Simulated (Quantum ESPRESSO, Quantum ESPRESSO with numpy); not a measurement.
# BN: band edges against volume, part 3 of 3

How do the gap and the masses of BN follow its volume? The cell was relaxed beforehand at this level; its volume lies 0.2 % under that of the starting entry.

Quantum ESPRESSO 7.5; DFT PBE, scalar-relativistic, plane waves, PseudoDojo norm-conserving pseudopotentials, table sr-pbe-0.4.1-standard.

So far, gap (eV): step 4 (band edges, V/V0 = 1) 4.53; step 10 (cell volume -4.0 %) 4.58; step 12 (cell volume +4.0 %) 4.47; step 14 (cell volume -6.0 %) 4.60; step 16 (cell volume +6.0 %) 4.45.

### 18. Band edges, V/V0 = 0.91

Contents of bands.in:

```
&CONTROL
  verbosity = 'high'
  calculation = 'bands'
  prefix      = 'x'
  outdir      = './tmp'
  pseudo_dir  = './pseudo'
/
&SYSTEM
  nbnd = 12
  ibrav       = 0
  nat         = 2
  ntyp        = 2
  ecutwfc     = 84.0
  occupations = 'smearing'
  smearing    = 'gaussian'
  degauss     = 0.001
/
&ELECTRONS
  diago_full_acc = .true.
  diago_thr_init = 1.0d-9
  conv_thr         = 1.0d-10
  mixing_beta      = 0.7
  electron_maxstep = 100
/
ATOMIC_SPECIES
 B      10.8100  B.upf
 N      14.0070  N.upf
CELL_PARAMETERS angstrom
     0.000000000    1.755632374    1.755632374
     1.755632374    0.000000000    1.755632374
     1.755632374    1.755632374    0.000000000
ATOMIC_POSITIONS crystal
 B      0.000000000   0.000000000   0.000000000
 N      0.250000000   0.250000000   0.250000000
K_POINTS crystal
 106
   0.000000000  0.500000000  0.500000000 1
   0.000000000  0.511176703  0.511176703 1
   0.011176703  0.500000000  0.511176703 1
   0.011176703  0.511176703  0.500000000 1
   0.007903122  0.507903122  0.515806245 1
  -0.007903122  0.507903122  0.500000000 1
   0.007903122  0.515806245  0.507903122 1
  -0.007903122  0.500000000  0.507903122 1
      [... 98 more points cut here ...]
```

Command:

```bash
$ OMP_NUM_THREADS=1 mpirun -n 4 pw.x -nk 4 -in bands.in > bands.out
```

What it wrote:

```text
[banner, memory and clock lines left out]
Program PWSCF v.7.5

     Atomic positions and unit cell read from directory:
     ./tmp/x.save/

     Message from routine setup:
     using ibrav=0 with symmetry is DISCOURAGED, use correct ibrav instead

     G-vector sticks info

     bravais-lattice index     =            0
     lattice parameter (alat)  =       4.6919  a.u.
     unit-cell volume          =      73.0344 (a.u.)^3
     number of atoms/cell      =            2
     number of atomic types    =            2
     number of electrons       =         8.00
[...]
34.8979  41.7840  48.1120  48.1120

          k = 0.7071 0.0158 0.0000 (   954 PWs)   bands (ev):

    -2.4859   3.1126   7.2406   7.2433  17.2672  22.4755  31.8742  31.8865
    34.8973  41.7680  48.0499  48.0898

          k = 0.7071 0.0000 0.0158 (   954 PWs)   bands (ev):

    -2.4859   3.1126   7.2406   7.2433  17.2672  22.4755  31.8742  31.8865
    34.8973  41.7680  48.0499  48.0898

     [... levels at further points cut ...]
          k = 0.0068-0.0068-0.0068 (   941 PWs)   bands (ev):

    -8.6257  12.5926  12.6039  12.6039  21.9171  21.9171  21.9181  24.4416
    39.0257  41.6500  41.6500  42.2234

     XML data file, pseudopotentials, collected wavefunctions
```

It took 3.3 s on 4 MPI ranks of Intel Xeon at 2.60GHz (Ice Lake), shared host; peak memory 0.16 GiB; 13 s of CPU time.

Principal masses from central differences at 0.008 and 0.03 1/Å; none where several bands meet, where no mass tensor could be fitted or where the gap at the point is too small for a parabola; 0.04 and 0.08 1/Å away from Γ, extrapolated to zero step, since the plane-wave count jumps with k. Band extrema:

```tsv
band	point	k1	k2	k3	valleys in the zone	degeneracy	E - E_VBM (eV)	direct gap there (eV)	m1 (m_e)	m2 (m_e)	m3 (m_e)	DOS mass of one valley (m_e)	conductivity mass (m_e)	non-parabolicity (1/eV)
conduction	X	0	0.5	0.5	3	1	4.64	9.995	0.295	0.295	0.879	0.425	0.379	-
valence	Γ	0	0	0	1	3	0	9.306	-	-	-	-	-	-
```

The gap is 4.640 eV, +115 meV against the first member of the series.

### 19. Cell, V/V0 = 0.88

The cell differs from the one that the last finished run ended in (a 2.483 → 2.455 Å, b 2.483 → 2.455 Å, c 2.483 → 2.455 Å).

Contents of scf.in:

```
&CONTROL
  calculation = 'scf'
  prefix      = 'x'
  outdir      = './tmp'
  pseudo_dir  = './pseudo'
  tprnfor     = .true.
  tstress     = .true.
/
&SYSTEM
  ibrav       = 0
  nat         = 2
  ntyp        = 2
  ecutwfc     = 84.0
  occupations = 'smearing'
  smearing    = 'gaussian'
  degauss     = 0.001
/
&ELECTRONS
  conv_thr         = 1.0d-10
  mixing_beta      = 0.7
  electron_maxstep = 100
/
ATOMIC_SPECIES
 B      10.8100  B.upf
 N      14.0070  N.upf
CELL_PARAMETERS angstrom
     0.000000000    1.736123733    1.736123733
     1.736123733    0.000000000    1.736123733
     1.736123733    1.736123733    0.000000000
ATOMIC_POSITIONS crystal
 B      0.000000000   0.000000000   0.000000000
 N      0.250000000   0.250000000   0.250000000
K_POINTS automatic
 8 8 8 0 0 0
```

Command:

```bash
$ OMP_NUM_THREADS=1 mpirun -n 4 pw.x -nk 4 -in scf.in > scf.out
```

What it wrote:

```text
[banner, memory and clock lines left out]
Program PWSCF v.7.5

     Message from routine setup:
     using ibrav=0 with symmetry is DISCOURAGED, use correct ibrav instead

     G-vector sticks info

     bravais-lattice index     =            0
     lattice parameter (alat)  =       4.6397  a.u.
     unit-cell volume          =      70.6267 (a.u.)^3
     number of atoms/cell      =            2
     number of atomic types    =            2
[...]
Total force =     0.000000     Total SCF correction =     0.000000

     Computing stress (Cartesian axis) and pressure

          total   stress  (Ry/bohr**3)                   (kbar)     P=      599.42
   0.00407477  -0.00000000   0.00000000          599.42       -0.00        0.00
  -0.00000000   0.00407477   0.00000000           -0.00      599.42        0.00
   0.00000000   0.00000000   0.00407477            0.00        0.00      599.42

     XML data file, charge density, pseudopotentials, collected wavefunctions
[key lines of the parts left out:]
!    total energy              =     -26.78782250 Ry
the Fermi energy is    17.5040 ev
convergence has been achieved in   8 iterations
```

Run time: 1.7 s. Hardware: 4 MPI ranks; peak memory 0.16 GiB.

The pressure is 59.94 GPa.

The run ends at a pressure of 59.94 GPa.

### 20. Band edges, V/V0 = 0.88

Contents of bands.in:

```
&CONTROL
  verbosity = 'high'
  calculation = 'bands'
  prefix      = 'x'
  outdir      = './tmp'
  pseudo_dir  = './pseudo'
/
&SYSTEM
  nbnd = 12
  ibrav       = 0
  nat         = 2
  ntyp        = 2
  ecutwfc     = 84.0
  occupations = 'smearing'
  smearing    = 'gaussian'
  degauss     = 0.001
/
&ELECTRONS
  diago_full_acc = .true.
  diago_thr_init = 1.0d-9
  conv_thr         = 1.0d-10
  mixing_beta      = 0.7
  electron_maxstep = 100
/
ATOMIC_SPECIES
 B      10.8100  B.upf
 N      14.0070  N.upf
CELL_PARAMETERS angstrom
     0.000000000    1.736123733    1.736123733
     1.736123733    0.000000000    1.736123733
     1.736123733    1.736123733    0.000000000
ATOMIC_POSITIONS crystal
 B      0.000000000   0.000000000   0.000000000
 N      0.250000000   0.250000000   0.250000000
K_POINTS crystal
 106
   0.000000000  0.500000000  0.500000000 1
   0.000000000  0.511052507  0.511052507 1
   0.011052507  0.500000000  0.511052507 1
   0.011052507  0.511052507  0.500000000 1
   0.007815303  0.507815303  0.515630605 1
  -0.007815303  0.507815303  0.500000000 1
   0.007815303  0.515630605  0.507815303 1
  -0.007815303  0.500000000  0.507815303 1
      [... 98 more points cut here ...]
```

Command:

```bash
$ OMP_NUM_THREADS=1 mpirun -n 4 pw.x -nk 4 -in bands.in > bands.out
```

What it wrote:

```text
[banner, memory and clock lines left out]
Program PWSCF v.7.5

     Atomic positions and unit cell read from directory:
     ./tmp/x.save/

     Message from routine setup:
     using ibrav=0 with symmetry is DISCOURAGED, use correct ibrav instead

     G-vector sticks info

     bravais-lattice index     =            0
     lattice parameter (alat)  =       4.6397  a.u.
     unit-cell volume          =      70.6267 (a.u.)^3
     number of atoms/cell      =            2
     number of atomic types    =            2
     number of electrons       =         8.00
[...]
36.1140  43.1510  49.3520  49.3520

          k = 0.7071 0.0156-0.0000 (   934 PWs)   bands (ev):

    -2.0933   3.4590   7.6446   7.6476  17.8921  23.2569  33.0098  33.0223
    36.1130  43.1341  49.2890  49.3298

          k = 0.7071 0.0000 0.0156 (   934 PWs)   bands (ev):

    -2.0933   3.4590   7.6446   7.6476  17.8921  23.2569  33.0098  33.0223
    36.1130  43.1341  49.2890  49.3298

     [... levels at further points cut ...]
          k = 0.0068-0.0068-0.0068 (   941 PWs)   bands (ev):

    -8.4519  13.1783  13.1896  13.1896  22.6686  22.6686  22.6700  25.6084
    40.2737  42.6840  42.6840  43.2609

     XML data file, pseudopotentials, collected wavefunctions
```

The job ended after 3.2 s (4 MPI ranks; peak memory 0.16 GiB).

Principal masses from central differences at 0.008 and 0.03 1/Å; none where several bands meet, where no mass tensor could be fitted or where the gap at the point is too small for a parabola; 0.04 and 0.08 1/Å away from Γ, extrapolated to zero step, since the plane-wave count jumps with k. Band extrema:

```tsv
band	point	k1	k2	k3	valleys in the zone	degeneracy	E - E_VBM (eV)	direct gap there (eV)	m1 (m_e)	m2 (m_e)	m3 (m_e)	DOS mass of one valley (m_e)	conductivity mass (m_e)	non-parabolicity (1/eV)
conduction	X	0	0.5	0.5	3	1	4.679	10.22	0.294	0.294	0.869	0.422	0.377	-
valence	Γ	0	0	0	1	3	0	9.472	-	-	-	-	-	-
```

The gap is 4.679 eV, +154 meV against the first member of the series.

### 21. The series

This step: DFT PBE, scalar-relativistic, plane waves, PseudoDojo norm-conserving pseudopotentials, table sr-pbe-0.4.1-standard (Quantum ESPRESSO with numpy post-processing).

Volume imposed; symmetry fixes shape and sites; hole masses are thermal values and scatter by a few per cent. Series, by row:

```tsv
V/V0	strain of the first free axis	strain of the second free axis	pressure (GPa)	volume (Å³/atom)	gap (eV)	VBM	CBM	electron conductivity mass (m_e)	hole conductivity mass (m_e)
0.88	-	-	59.94	5.233	4.679	Γ	X	0.377	0.655
0.91	-	-	41.62	5.411	4.64	Γ	X	0.379	0.656
0.94	-	-	25.74	5.59	4.601	Γ	X	0.382	0.655
0.96	-	-	16.34	5.709	4.576	Γ	X	0.384	0.659
0.98	-	-	7.79	5.828	4.55	Γ	X	0.386	0.664
1	-	-	0	5.946	4.525	Γ	X	0.388	0.671
1.02	-	-	-7.09	6.065	4.5	Γ	X	0.39	0.678
1.04	-	-	-13.54	6.184	4.475	Γ	X	0.392	0.681
1.06	-	-	-19.43	6.303	4.45	Γ	X	0.394	0.69
```

### 22. Summary of results

```
V/V0 = 0.88 : gap 4.679 eV, electron conductivity mass 0.377 mₑ, pressure 59.9 GPa
V/V0 = 0.91 : gap 4.640 eV, electron conductivity mass 0.379 mₑ, pressure 41.6 GPa
V/V0 = 0.94 : gap 4.601 eV, electron conductivity mass 0.382 mₑ, pressure 25.7 GPa
V/V0 = 0.96 : gap 4.576 eV, electron conductivity mass 0.384 mₑ, pressure 16.3 GPa
V/V0 = 0.98 : gap 4.550 eV, electron conductivity mass 0.386 mₑ, pressure 7.8 GPa
V/V0 = 1    : gap 4.525 eV, electron conductivity mass 0.388 mₑ, pressure 0.0 GPa
V/V0 = 1.02 : gap 4.500 eV, electron conductivity mass 0.39 mₑ, pressure -7.1 GPa
V/V0 = 1.04 : gap 4.475 eV, electron conductivity mass 0.392 mₑ, pressure -13.5 GPa
V/V0 = 1.06 : gap 4.450 eV, electron conductivity mass 0.394 mₑ, pressure -19.4 GPa
```

In words: A parabola through the 5 volumes nearest rest with the conduction minimum at X gives dE_g/dlnV = -1.26 eV at V/V0 = 1, and the pressures give a bulk modulus of 372 GPa there, so the gap moves by 3 meV/GPa. The structure type is kept, and no dislocations or phase changes relieve the strain. Masses in the series are curvatures where the edge is a single band and thermal averages where it is degenerate or crowded, so they are not all alike in kind. Semilocal functionals usually give gaps that are too small, and light masses that are too light along with them. Without spin–orbit coupling the valence top is threefold; the coupling would split off one band and change the heavy-hole masses.

[Launcher and loader lines and one remark on files are left out of these logs.]

[Logs are printed without paths, hosts, clocks, repeated set-up lines and the standing remarks that a program may print on its own settings, such as how far it seeks lower states.]

[Hosts, paths, dates, database ids (printed as entryN), source tags and the programs' standing remarks are cut or masked in the printed files.]
